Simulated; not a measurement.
# ZnS (F-43m): modes against biaxial strain in the (001) plane, part 2 of 3

Wanted: the shifts of the zone-centre modes of ZnS (F-43m) with strain.

DFT LDA, scalar-relativistic, plane waves, PAW; PAW set soft_1.

So far. Step 3 (Tight relaxation): The forces vanish by symmetry and the pressure is -0.006 GPa, within the tolerances set. The cell now holds 18.58 Å³/atom.

The database entry behind the starting cell differs from later determinations by our own check (about 0.1 % short), so it need not match the best structure at ambient conditions.

## (4) Modes at rest

The modes at rest are the reference of the series, and the response to a field gives the dielectric tensor and the Born charges.

Input file input.yaml:

```yaml
crystal:
  lattice:
    - [0.0, 2.6483577738, 2.6483577738]
    - [2.6483577738, 0.0, 2.6483577738]
    - [2.6483577738, 2.6483577738, 0.0]
  atoms:
    - { symbol: S, position: [0.0, 0.0, 0.0] }
    - { symbol: Zn, position: [0.75, 0.75, 0.75] }
kpoints:
  mp_grid: { grid: [12, 12, 12] }
hamiltonian:
  xc: lda
  pseudopotentials: { kind: paw, paw: { folder: soft_1 }, xc_functional: pbe }
scf:
  occupations: { method: fixed }
output:
  eigenvalues: true
phonons:
  method: dfpt
  dielectric: true
  rigid_motions: translations
```

Launch:

```bash
$ dft run input.yaml --threads 4 --pin off --max-ram 10240MiB --backend cpu --events-out ev --progress --plain --runs-dir out
```

Numbers of over 12 decimals in the logs are rounded to 6 here.

The log of the run:

```text
[...]
Crystal: 2 atoms, lattice volume = 37.150 Å³
Basis set: ecut = 420 eV, 725 PW (Γ), exchange–correlation on 54×54×54 points (8 copies of the dense FFT grid, shifted against one another)
Bands: 13, of which v1, the nominal top of the filled ones, is band 9 counted from 1 (8 counted from 0)
Symmetry: 24 space group operations
k-points: 280 of 1728 (irreducible under 4 space group operations, time reversal used)
[...]
SCF iter   1: F=—  HF=-4117.546344 eV  |F-HF|=—  |Δ(HF+E_count)|=         —  Δρ=3.82e-2  dr2=3.38e-1  ethr=3.10e-3  ⟨swp⟩=5.1  Hψ=21841  notcnv=0  defer=531
[...]
SCF iter   9: F=-4117.442650 eV  HF=-4117.442650 eV  |F-HF|=4.73e-11  |Δ(HF+E_count)|=  4.35e-10  Δρ=3.20e-7  dr2=1.76e-11  ethr=1.00e-12  ⟨swp⟩=8.1  Hψ=25272  notcnv=0
SCF 1 converged in 9 iterations: F = -4117.442650 eV  dr2 = 1.76e-11
[...]
NSCF: frozen V_eff on 1 k-points
DFPT response loops at Γ: preconditioner auto → none (the input reference at scf.mixing.eps_inf says where Resta's filter doesn't serve); β = 0.50; Broyden in place of MSR1
── the response to a field inside a basis, on 12×12×12 k-points: an SCF that follows is theirs, and a resumed run solves both again ──
Bands: 10, of which v1, the nominal top of the filled ones, is band 9 counted from 1 (8 counted from 0)
k-points: 182 of 1728 (irreducible under 6 space group operations, time reversal used)
[...]
Eigensolver: Dense (182 Hₖ)
SCF iter   1: F=—  HF=-4117.443009 eV  |F-HF|=—  |Δ(HF+E_count)|=         —  Δρ=2.48e-4  dr2=5.10e-6  ethr=1.00e-1
[...]
SCF iter   4: F=-4117.443008 eV  HF=-4117.443008 eV  |F-HF|=1.87e-9  |Δ(HF+E_count)|=   3.32e-6  Δρ=7.12e-6  dr2=7.32e-9  ethr=2.83e-8
SCF 1 converged in 4 iterations: F = -4117.443008 eV  dr2 = 7.32e-9
[...]
SCF converged after 9 iterations
Free energy (F): -4117.442650 eV
[...]
Internal energy: -4117.442650 eV  (E = F + TS)
E sigma→0 (E₀):  -4117.442650 eV
Fermi energy:    6.298099 eV
[...]
--- Band table (eV; the first three rows and the last of 280) ---
  k-point 0: bands = [... 5 lower, 0.1084, 6.2981, 6.2981, 6.2981, 8.4174, 12.4672, 12.4672, 12.4672]
  k-point 1: bands = [... 5 lower, 0.1072, 5.6610, 6.2198, 6.2198, 8.9054, 12.4036, 12.5995, 12.5995]
  k-point 2: bands = [... 5 lower, 0.1058, 4.4829, 6.0192, 6.0192, 9.5321, 12.5147, 12.9015, 12.9015]
  k-point 279: bands = [... 5 lower, 0.5833, 1.3201, 3.1883, 3.2863, 11.8024, 12.4468, 14.0808, 14.2587]
--- Phonons (Γ-DFPT): 2 representative perturbations + reference, on 280 of 1728 k-points (Σ response iterations 6) ---
  k mesh reduced under 4 symmetry operations, with k and −k counted as one. Each operation leaves every solved perturbation unchanged. A smaller set is not considered because the run solves the response to a homogeneous field
  ASR residual: 2.705e-4 → 0.000e0 eV/Å²; symmetrization residual: 3.606e-6 eV/Å²
  ASR residual per site (eV/Å²): 3.02e-5 2.70e-4
  Γ frequencies (cm⁻¹): 0.00 0.00 0.00 290.72 290.72 290.72
  ε∞ (high-frequency dielectric tensor):
        6.175087     0.000000     0.000000
        0.000000     6.175087     0.000000
        0.000000     0.000000     6.175087
  ε⁰ (static dielectric tensor: ions relaxed, cell fixed):
        8.799993     0.000000     0.000000
        0.000000     8.799993     0.000000
        0.000000     0.000000     8.799993
  ε⁰ − ε∞ (ionic part):
        2.624906     0.000000    -0.000000
        0.000000     2.624906     0.000000
       -0.000000     0.000000     2.624906
  softest optical mode at Γ: 290.72 cm⁻¹; the repairs (sum rule, projections) moved no ω² at Γ by more than (1.14 cm⁻¹)²
  Born effective charges Z* (e; rows j = field, columns β = displacement):
    site 0:
        -1.89819    0.00000    0.00000
        -0.00000   -1.89819   -0.00000
        -0.00000   -0.00000   -1.89819
    site 1:
         1.89819   -0.00000   -0.00000
         0.00000    1.89819    0.00000
         0.00000    0.00000    1.89819
  Z* charge neutrality: 1.576e-4 e pre-enforcement
  solved inside a basis spanned on kpoints, on 12×12×12 k-points, its susceptibility summed on 16×16×16: ε∞ is read to err by 1.6e-2, Z* by 1.3e-2 e (field_mesh: kpoints solves on kpoints); Z* is corrected for what the basis lacks
  optical modes at Γ without the LO–TO term, one row a degenerate level:
      ω (cm⁻¹)  modes    IR ((D/Å)²/amu)
        290.72      3            11.5928
  optical modes at Γ + LO–TO along q̂ = [1.0000, 0.0000, 0.0000]:
      ω (cm⁻¹)  modes    IR ((D/Å)²/amu)
        290.72      2             7.7286
        347.05      1             3.8643
  optical modes at Γ + LO–TO along q̂ = [0.0000, 1.0000, 0.0000]:
      ω (cm⁻¹)  modes    IR ((D/Å)²/amu)
        290.72      2             7.7286
        347.05      1             3.8643
  optical modes at Γ + LO–TO along q̂ = [0.0000, 0.0000, 1.0000]:
      ω (cm⁻¹)  modes    IR ((D/Å)²/amu)
        290.72      2             7.7286
        347.05      1             3.8643
```

Elapsed: 26 s, on 4 threads of Arm Neoverse V2, shared host; peak memory 0.77 GiB; 99 s of CPU time.

Reading the cycles: dr2 is the Hartree energy of the density residual (eV), the measure of convergence; HF is the Harris–Foulkes estimate of the energy, which meets the free energy F at convergence.

Numbers from this step:

```
sum-rule residual before enforcement                    : 2.70e-4 eV/Å²
miss of the charge sum rule                             : 1.58e-4 e
estimated error of the dielectric tensor                : 0.01589
estimated error of the Born charges                     : 0.01258 e
point group                                             : -43m
highest optical mode at the zone centre (no LO-TO term) : 290.7 cm⁻¹
lowest optical zone-centre mode                         : 290.7 cm⁻¹
mean high-frequency dielectric constant                 : 6.175
largest Born charge (third of the trace)                : -1.898 e
mean static dielectric constant                         : 8.8
top of the zone-centre spectrum with the field          : 347.1 cm⁻¹
```

Without the LO-TO term. Patterns of degenerate modes are one choice out of their space. Modes at Γ, with each element's share of the kinetic energy:

```
mode  frequency (cm⁻¹)  symmetry  S %  Zn %
   1               0.0  acoustic   33    67
   2               0.0  acoustic   33    67
   3               0.0  acoustic   33    67
   4             290.7        T2   67    33
   5             290.7        T2   67    33
   6             290.7        T2   67    33
```

Displacements in mode 6 (290.7 cm⁻¹), the largest set to 1:
```
S1   0.00  1.00  0.00
Zn2  0.00 -0.49  0.00
```

Optical modes at the zone centre, without and with the macroscopic field of the longitudinal modes; each column is sorted by frequency, so a row need not hold one and the same mode. Modes with and without the field, by row:

```
rank among optical modes  no field (cm⁻¹)  q along (1, 0, 0) (cm⁻¹)
                       1            290.7                     290.7
                       2            290.7                     290.7
                       3            290.7                     347.1
```

Born charge (rows field, columns displacement) (e), principal values of the symmetric part by kind of site:

```
atom  atoms with these values    low  middle   high   mean
  S1                        1  -1.90   -1.90  -1.90  -1.90
 Zn2                        1   1.90    1.90   1.90   1.90
```

In full for S1:

```
-1.90  0.00  0.00
 0.00 -1.90  0.00
 0.00  0.00 -1.90
```

High-frequency dielectric tensor:

```
6.18 0.00 0.00
0.00 6.18 0.00
0.00 0.00 6.18
```

Static dielectric tensor (ions relaxed, fixed cell):

```
8.80 0.00 0.00
0.00 8.80 0.00
0.00 0.00 8.80
```

Transverse modes. Infrared lines, with heights relative to the strongest:

```
position (cm⁻¹)  label  relative intensity
            291     T2                 100
```

Before it was imposed, the acoustic sum rule was missed by 2.7e-4 eV/Å² and the charge sum rule by 1.6e-4 e. Small misses are needed for a sound result but don't prove that mesh and cutoff are converged. The lowest optical mode is real, 291 cm⁻¹.

## (5) Relaxation of a member: biaxial strain of +4 % in the (001) plane

The cell takes a biaxial strain of +4 % in the (001) plane. The strained lengths are held, while the rest of the cell and the atoms relax.

input.yaml, the sections that differ from step 4:

```yaml
crystal:
  lattice:
    - [0.0, 2.7542920847, 2.5484579287]
    - [2.7542920847, 0.0, 2.5484579287]
    - [2.7542920847, 2.7542920847, 0.0]
  atoms:
    - { symbol: S, position: [0.0, 0.0, 0.0] }
    - { symbol: Zn, position: [0.75, 0.75, 0.75] }
  conventional_axes: [[-1, 1, 1], [1, -1, 1], [1, 1, -1]]
output:
  forces: true
  stress: true
  eigenvalues: true
relax:
  adjacent_minimum: "off"
  f_tol: 0.001
  max_steps: 60
  cell: { stress_tol: 0.01, fix: [a, b, gamma] }
# kpoints, hamiltonian, scf: as in step 4
# phonons: removed
```

The log of the run:

```text
[...]
Crystal: 2 atoms, lattice volume = 38.666 Å³
Basis set: ecut = 420 eV, 789 PW (Γ)
Bands: 13, of which v1, the nominal top of the filled ones, is band 9 counted from 1 (8 counted from 0)
Symmetry: 8 space group operations
[...]
k-points: 163 of 1728 (time reversal used)
[...]
k-point 162: bands = [... 5 lower, 0.1726, 1.5248, 3.2511, 3.2511, 8.7736, 9.2090, 17.5140, 17.7682]
--- Relaxed structure (3 steps of the walk, 3 accepted, 1 SCFs on fresh bases) ---
[...]
cell:  # Å, volume = 38.1440 Å³
    - [9.54676532865187e-19, 2.7542920847, 2.514062]
    - [2.7542920847, 0, 2.514062]
    - [2.7542920847, 2.7542920847, 1.0317839617076754e-18]
  atoms:
    - { symbol: S, position: [0, 0, 0] }
    - { symbol: Zn, position: [0.750000, 0.750000, 0.750000] }
[key lines of the parts left out:]
SCF converged after 7 iterations
Free energy (F): -4117.408314 eV
Fermi energy:    6.109549 eV
P = ⅓ Tr σ = -2.3861 GPa (-23.861 kbar)
```

Wall time 8.7 s (4 threads); peak memory 0.41 GiB; 33 s of CPU time.

Step by step:

```
step  energy less that of the first step (eV)  largest force component (eV/Å)  pressure (GPa)  volume (Å³)
   1                                   0.0000                          0.0000           -3.32        38.67
   2                                  -0.0017                          0.0000           -2.82        38.38
   3                                  -0.0022                          0.0000           -2.39        38.14
  4*                                  -0.0020                          0.0000           -2.39        38.14
```

Relaxation steps marked * repeat the geometry before them on a plane-wave basis chosen anew for their cell, so energy and pressure can jump there.

Forces are held to the 8 operations that the run works with; a distortion that breaks them can't arise in this run.

```
conventional cell, symmetrised  before  after  change
                         a (Å)   3.895  3.895  -0.0 %
                         b (Å)   3.895  3.895  -0.0 %
                         c (Å)   5.097  5.028  -1.3 %
              volume (Å³/atom)   19.33  19.07  -1.3 %
```

Final coordinates:

```
S Zn
1.0
     0.00000    2.75429    2.51406
     2.75429    0.00000    2.51406
     2.75429    2.75429    0.00000
S Zn
1 1
Direct
  0.00000 0.00000 0.00000
  0.75000 0.75000 0.75000
```

Numbers from this step:

* pressure: -2.386 GPa
* gap on the k-mesh: 1.799 eV
* volume per atom: 19.07 Å³

The forces vanish by symmetry.

## (6) Modes of this member: biaxial strain of +4 % in the (001) plane

The zone-centre modes follow for biaxial strain of +4 % in the (001) plane, with the response to a field.

input.yaml, the sections that differ from step 5:

```yaml
crystal:
  lattice:
    - [0.0, 2.7542920847, 2.5140620817]
    - [2.7542920847, 0.0, 2.5140620817]
    - [2.7542920847, 2.7542920847, 0.0]
  atoms:
    - { symbol: S, position: [0.0, 0.0, 0.0] }
    - { symbol: Zn, position: [0.75, 0.75, 0.75] }
output:
  eigenvalues: true
phonons:
  method: dfpt
  dielectric: true
  rigid_motions: translations
# kpoints, hamiltonian, scf: as in step 5
# relax: removed
```

The log of the run:

```text
[...]
Crystal: 2 atoms, lattice volume = 38.144 Å³
Basis set: ecut = 420 eV, 733 PW (Γ), exchange–correlation on 54×54×54 points (8 copies of the dense FFT grid, shifted against one another)
Bands: 13, of which v1, the nominal top of the filled ones, is band 9 counted from 1 (8 counted from 0)
Symmetry: 8 space group operations
k-points: 868 of 1728 (irreducible under 1 space group operation, time reversal used)
[...]
SCF iter   1: F=—  HF=-4117.511260 eV  |F-HF|=—  |Δ(HF+E_count)|=         —  Δρ=3.82e-2  dr2=3.37e-1  ethr=3.10e-3  ⟨swp⟩=5.1  Hψ=67615  notcnv=0  defer=1701
[...]
SCF iter   9: F=-4117.408314 eV  HF=-4117.408314 eV  |F-HF|=3.82e-11  |Δ(HF+E_count)|=  1.22e-10  Δρ=2.60e-7  dr2=1.09e-11  ethr=1.00e-12  ⟨swp⟩=9.0  Hψ=82433  notcnv=0
SCF 1 converged in 9 iterations: F = -4117.408314 eV  dr2 = 1.09e-11
[...]
Bands: 10, of which v1, the nominal top of the filled ones, is band 9 counted from 1 (8 counted from 0)
k-points: 468 of 1728 (irreducible under 2 space group operations, time reversal used)
[...]
Eigensolver: Dense (468 Hₖ)
SCF iter   1: F=—  HF=-4117.408696 eV  |F-HF|=—  |Δ(HF+E_count)|=         —  Δρ=2.38e-4  dr2=5.05e-6  ethr=1.00e-1
[...]
SCF iter   4: F=-4117.408695 eV  HF=-4117.408695 eV  |F-HF|=2.59e-9  |Δ(HF+E_count)|=   3.28e-6  Δρ=7.16e-6  dr2=8.23e-9  ethr=2.81e-8
SCF 1 converged in 4 iterations: F = -4117.408695 eV  dr2 = 8.23e-9
[...]
SCF converged after 9 iterations
Free energy (F): -4117.408314 eV
[...]
Internal energy: -4117.408314 eV  (E = F + TS)
E sigma→0 (E₀):  -4117.408314 eV
Fermi energy:    6.109547 eV
[...]
--- Band table (eV; the first three rows and the last of 868) ---
  k-point 0: bands = [... 5 lower, -0.1517, 5.8295, 5.8295, 6.1095, 7.9084, 12.1866, 12.1866, 12.1955]
  k-point 1: bands = [... 5 lower, -0.1539, 5.2726, 5.7441, 5.9728, 8.4079, 12.0497, 12.2966, 12.3733]
  k-point 2: bands = [... 5 lower, -0.1584, 4.1392, 5.5252, 5.8016, 9.0530, 12.0277, 12.5119, 12.7776]
  k-point 867: bands = [... 5 lower, 0.0432, 0.3763, 4.7680, 5.2491, 8.9711, 12.2946, 13.2361, 14.7247]
[...]
k mesh reduced under 1 symmetry operation, with k and −k counted as one. Each operation leaves every solved perturbation unchanged. A smaller set is not considered because the run solves the response to a homogeneous field
  ASR residual: 2.174e-4 → 0.000e0 eV/Å²; symmetrization residual: 3.774e-6 eV/Å²
  ASR residual per site (eV/Å²): 1.22e-5 2.17e-4
  Γ frequencies (cm⁻¹): 0.00 0.00 0.00 268.02 277.52 277.52
  ε∞ (high-frequency dielectric tensor):
        6.377934     0.000000     0.000000
        0.000000     6.377934     0.000000
        0.000000     0.000000     6.011131
  ε⁰ (static dielectric tensor: ions relaxed, cell fixed):
        9.589721     0.000000    -0.000000
        0.000000     9.589721     0.000000
       -0.000000     0.000000     8.700325
  ε⁰ − ε∞ (ionic part):
        3.211787     0.000000    -0.000000
        0.000000     3.211787     0.000000
       -0.000000     0.000000     2.689194
[...]
Born effective charges Z* (e; rows j = field, columns β = displacement):
    site 0:
        -2.03098    0.00000   -0.00000
         0.00000   -2.03098   -0.00000
         0.00000   -0.00000   -1.79478
    site 1:
         2.03098    0.00000    0.00000
         0.00000    2.03098    0.00000
        -0.00000    0.00000    1.79478
  Z* charge neutrality: 2.523e-4 e pre-enforcement
[...]
optical modes at Γ without the LO–TO term, one row a degenerate level:
      ω (cm⁻¹)  modes    IR ((D/Å)²/amu)
        268.02      1             3.4547
        277.52      2             8.8477
  optical modes at Γ + LO–TO along q̂ = [1.0000, 0.0000, 0.0000]:
      ω (cm⁻¹)  modes    IR ((D/Å)²/amu)
        268.02      1             3.4547
        277.52      1             4.4239
        340.30      1             4.4239
  optical modes at Γ + LO–TO along q̂ = [0.0000, 1.0000, 0.0000]:
      ω (cm⁻¹)  modes    IR ((D/Å)²/amu)
        268.02      1             3.4547
        277.52      1             4.4239
        340.30      1             4.4239
  optical modes at Γ + LO–TO along q̂ = [0.0000, 0.0000, 1.0000]:
      ω (cm⁻¹)  modes    IR ((D/Å)²/amu)
        277.52      2             8.8477
        322.44      1             3.4547
```

Elapsed: 94 s, on 4 threads; peak memory 1.8 GiB; 6 min of CPU time.

Numbers from this step:

| Property | Result |
| --- | --- |
| sum-rule residual before enforcement | 2.17e-4 eV/Å² |
| miss of the charge sum rule | 2.52e-4 e |
| estimated error of the dielectric tensor | 0.01674 |
| estimated error of the Born charges | 0.01263 e |
| point group | -42m |
| highest optical mode at the zone centre (no LO-TO term) | 277.5 cm⁻¹ |
| lowest optical zone-centre mode | 268.0 cm⁻¹ |
| mean high-frequency dielectric constant | 6.256 |
| largest Born charge (third of the trace) | -1.952 e |
| mean static dielectric constant | 9.293 |
| top of the zone-centre spectrum with the field | 340.3 cm⁻¹ |

Without the LO-TO term. Patterns of degenerate modes are one choice out of their space. The modes at Γ (shares of kinetic energy by element, %):

```
mode  frequency (cm⁻¹)  symmetry  S %  Zn %
   1               0.0  acoustic   33    67
   2               0.0  acoustic   33    67
   3               0.0  acoustic   33    67
   4             268.0        B2   67    33
   5             277.5         E   67    33
   6             277.5         E   67    33
```

Transverse modes. Lines of the infrared spectrum (strongest = 100):

```
position (cm⁻¹)  label  relative intensity
            268     B2                  39
            278      E                 100
```

Without the LO-TO term the lowest optical mode is real, 268 cm⁻¹, and the highest lies at 277.5 cm⁻¹.

For the highest optical mode at the zone centre (no LO-TO term), step 4 gave 291 cm⁻¹; this run, with strain 4 %, gives 278 cm⁻¹ (-5 %).

(Continued in part 3 of 3.)

[Logs are printed without paths, hosts, clocks, repeated set-up lines and the standing remarks that a program may print on its own settings, such as how far it seeks lower states.]

[Hosts, paths, dates, database ids (printed as entryN), source tags and the programs' standing remarks are cut or masked in the printed files.]
